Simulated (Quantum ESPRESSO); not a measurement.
# Calcium: vibrational entropy S against temperature, fitted and tested on a withheld row

System: Calcium, 1 Ca in the cell, space group Fm-3m. Cell as run: a = 3.906, b = 3.906, c = 3.906 Å, angles 60.0, 60.0, 60.0°, 1 atoms. From the study “Calcium (Fm-3m): phonons and their coupling to the electrons”.

Method: DFT PBE, scalar-relativistic, plane waves, PseudoDojo norm-conserving pseudopotentials (Quantum ESPRESSO 7.5). Settings shared by all rows: cutoff 68 Ry, 12×12×12 k-mesh, Marzari-Vanderbilt occupations, smearing width 0.02 Ry, 4×4×4 q-mesh, acoustic sum rule “crystal”, DOS mesh 14×14×14. These are harmonic frequencies at zero temperature: anharmonic shifts and linewidths and thermal expansion are left out.

Harmonic thermodynamic functions per atom, summed over the density of states scaled to three modes an atom; melting is ignored.

The table, with one value held back:

| temperature (K) | vibrational entropy S (J/mol-atom/K) |
| --- | --- |
| 0 | 0.00 |
| 50 | 5.74 |
| 100 | 16.99 |
| 200 | 32.34 |
| 300 | 42.06 |
| 400 | ? |
| 500 | 54.60 |
| 600 | 59.12 |
| 700 | 62.94 |
| 800 | 66.26 |
| 900 | 69.18 |
| 1000 | 71.81 |

Q: What vibrational entropy S should the row at temperature = 400 K hold? Fit a suitable law to the other rows.

**Law.** At high temperature the harmonic entropy is S = 3R [ln(T/θ₀) + 1] + b/T², with kθ₀ the geometric mean of ħω, so S − 3R ln T is a straight line in 1/T² (3R = 24.943 J/(mol K), T in K). Only rows from 300 K up are used. In symbols, S − 3R ln T = c0 + c1 (10⁴/T²), with vibrational entropy S in J/mol-atom/K.

**Fit.** Least squares on 7 rows: the means are 0.0338953 for 10⁴/T² and -100.428 for S − 3R ln T; the sums about the means are Sxx = 0.00758787 and Sxy = 0.0212719. So c1 = Sxy/Sxx = 2.8034 and c0 = -100.428 − c1 × 0.0338953 = -100.523.

| temperature (K) | 10⁴/T² | S − 3R ln T | computed | fit | computed − fit |
| --- | --- | --- | --- | --- | --- |
| 300 | 0.11111 | -100.2117 | 42.06 | 42.060 | 0.000 |
| 500 | 0.04 | -100.4135 | 54.60 | 54.603 | -0.003 |
| 600 | 0.027778 | -100.4412 | 59.12 | 59.116 | 0.004 |
| 700 | 0.020408 | -100.4662 | 62.94 | 62.940 | 0.000 |
| 800 | 0.015625 | -100.4769 | 66.26 | 66.258 | 0.002 |
| 900 | 0.012346 | -100.4949 | 69.18 | 69.186 | -0.006 |
| 1000 | 0.01 | -100.4929 | 71.81 | 71.808 | 0.002 |

The intercept is 3R (1 − ln θ₀), so θ₀ = exp(1 − c0/3R) = 153 K, or 106 cm⁻¹.

**Prediction.** At temperature = 400 K, 10⁴/T² = 0.0625, the fit gives S − 3R ln T = -100.3478, so the law predicts 49.100 J/mol-atom/K. The computed value is 49.10 J/mol-atom/K, within one unit of its last digit of the prediction. The row lies between fitted rows, so this is an interpolation.

Wall times in the study that this comes from, which may hold more runs than are used here (PBE, Ca, 1 atom, k-mesh 12×12×12, cutoff 68 Ry, q-mesh 4×4×4), on shared hosts:

| program | run | hardware | wall time |
| --- | --- | --- | --- |
| Quantum ESPRESSO's ph.x | phonons by linear response | 4 MPI ranks of Intel Xeon at 2.70GHz | 46 min |
| Quantum ESPRESSO's matdyn.x | phonon density of states, Eliashberg function | 1 thread of Intel Xeon at 2.70GHz | 17 s |

Each time is that of one step. Some steps read the files of earlier runs, which need not all be listed here.

[Hosts, paths, dates, database ids (printed as entryN), source tags and the programs' standing remarks are cut or masked in the printed files.]
